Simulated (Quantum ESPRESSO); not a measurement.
# Energy-loss spectra of MgS (Niningerite) at finite momentum, part 2 of 2

What would EELS show for MgS (Niningerite) at finite q?

Quantum ESPRESSO 7.5; DFT, PBE, plane waves with norm-conserving potentials (PseudoDojo), scalar-relativistic, Liouville-Lanczos linear response at finite momentum transfer.

So far. Step 2 (Ground state): There is a gap, 3.00 eV on this mesh (points off the mesh can give less).

### Step 4. Loss function, TDDFT (continued)

|q| = 0.30 Å⁻¹. The momentum lies along (1.00, 0.00, 0.00); sum at mesh points, not converged in k. Table of loss function −Im 1/ε(q,E), q = 0.30 Å⁻¹ by energy loss; read off at these points:

```csv
energy loss (eV),"loss function −Im 1/ε(q,E), q = 0.30 Å⁻¹"
0.0,0
1.0,0.00173
2.0,0.00359
3.0,0.00571
4.0,0.00836
5.0,0.0120
6.0,0.0182
7.0,0.0356
8.0,0.138
9.0,0.214
10.0,0.267
11.0,0.325
12.0,0.400
13.0,0.511
14.0,0.686
15.0,0.980
16.0,1.49
17.0,2.27
18.0,2.95
18.2,2.98
19.0,2.66
20.0,1.85
21.0,1.25
22.0,0.896
23.0,0.701
24.0,0.589
25.0,0.520
26.0,0.461
27.0,0.392
28.0,0.311
29.0,0.233
30.0,0.170
31.0,0.126
32.0,0.0958
33.0,0.0753
34.0,0.0612
35.0,0.0514
36.0,0.0444
37.0,0.0394
38.0,0.0359
39.0,0.0335
40.0,0.0319
```

The loss function −Im 1/ε(q,E), q = 0.30 Å⁻¹ has its highest peak at 18.2 eV.

### Step 5. Loss function, RPA

Contents of eels.in:

```
&lr_input
  prefix = 'x'
  outdir = './tmp'
  restart = .false.
/
&lr_control
  calculator = 'lanczos'
  itermax = 300
  q1 = 0.17567
  q2 = 0.0
  q3 = 0.0
  approximation = 'RPA_with_CLFE'
  pseudo_hermitian = .true.
/
```

Contents of spectrum.in:

```
&lr_input
  prefix = 'x'
  outdir = './tmp'
  eels = .true.
  itermax0 = 300
  itermax = 20000
  extrapolation = 'osc'
  epsil = 0.02205
  units = 1
  start = 0.0
  end = 40
  increment = 0.08
/
```

Launch:

```
> mpirun -n 4 turbo_eels.x -nk 4 -in eels.in
> turbo_spectrum.x -in spectrum.in
```

Output:

```text
[banner, memory and clock lines left out]

     IMPORTANT: XC functional enforced from input :
     Exchange-correlation= PBE
                           (   1   4   3   4   0   0   0)
     Any further DFT definition will be discarded

     G-vector sticks info

     I. Timrov, N. Vast, R. Gebauer, and S. Baroni,
     Electron energy loss and inelastic x-ray scattering cross sections
     from time-dependent density-functional perturbation theory
     Phys. Rev. B 88, 064301 (2013); ibid. 91, 139901 (2015).

     I. Timrov, N. Vast, R. Gebauer, and S. Baroni,
[...]
Lanczos iteration:    299
     alpha(00000299)=  0.000000
     beta (00000299)= 46.957896
     gamma(00000299)= 46.957896
     z1=       1  0.000000000000000E+00  0.000000000000000E+00

     Lanczos iteration:    300
     alpha(00000300)=  0.000000
     beta (00000300)= 47.725465
     gamma(00000300)= 47.725465
     z1=       1 -0.411379081602226E-02  0.462038431463919E-13
     End of Lanczos iterations

     Finished linear response calculation...

                                        0.00s GPU  (     150 calls)
                                        0.00s GPU  (    2700 calls)

     US routines

     EELS routines
                                        0.00s GPU  (     150 calls)
```

The job ended after 2.2 min (4 MPI ranks of Arm Neoverse V2, shared host; peak memory 0.16 GiB; 8.9 min of CPU time).

Numbers from this step:

- f-sum rule violated by: 59.31 %
- centre of weight of the strongest loss peak in the window: 18.37 eV

|q| = 0.30 Å⁻¹. The momentum lies along (1.00, 0.00, 0.00); sum at mesh points, not converged in k. The loss function −Im 1/ε(q,E), q = 0.30 Å⁻¹ by energy loss; read off at these points:

```csv
energy loss (eV),"loss function −Im 1/ε(q,E), q = 0.30 Å⁻¹"
0.0,0
2.0,0.00350
4.0,0.00814
6.0,0.0174
8.0,0.121
10.0,0.294
12.0,0.427
14.0,0.694
16.0,1.38
18.0,2.61
18.4,2.67
20.0,1.83
22.0,0.893
24.0,0.571
26.0,0.469
28.0,0.387
30.0,0.248
32.0,0.140
34.0,0.0851
36.0,0.0581
38.0,0.0442
40.0,0.0369
```

The centre of weight of the strongest loss peak goes from 18.2 to 18.4 eV, at about the same cost.

### Step 6. Results

* centre of weight of the strongest loss peak in the window (loss function, TDDFT, q = 0.30 per Å): 18.2 eV
* centre of weight of the strongest loss peak in the window (loss function, RPA, q = 0.30 per Å): 18.4 eV

The centre of weight of the loss peak changes by under 1 % in “loss function, RPA”. At q = 0.30 Å⁻¹ the loss function has distinct maxima near 18.2 eV. Heights and fine structure depend on the k-mesh and the broadening typed, and on the length of the Lanczos chain. The window ends at 40 eV, and stronger loss can lie above it. Excitons are missing, and the PBE gap shifts the onset of loss.

[Machine, clock, banner and «Message from routine» lines are left out of the logs.]

[Logs are printed without paths, hosts, clocks, repeated set-up lines and the standing remarks that a program may print on its own settings, such as how far it seeks lower states.]

[Hosts, paths, dates, database ids (printed as entryN), source tags and the programs' standing remarks are cut or masked in the printed files.]
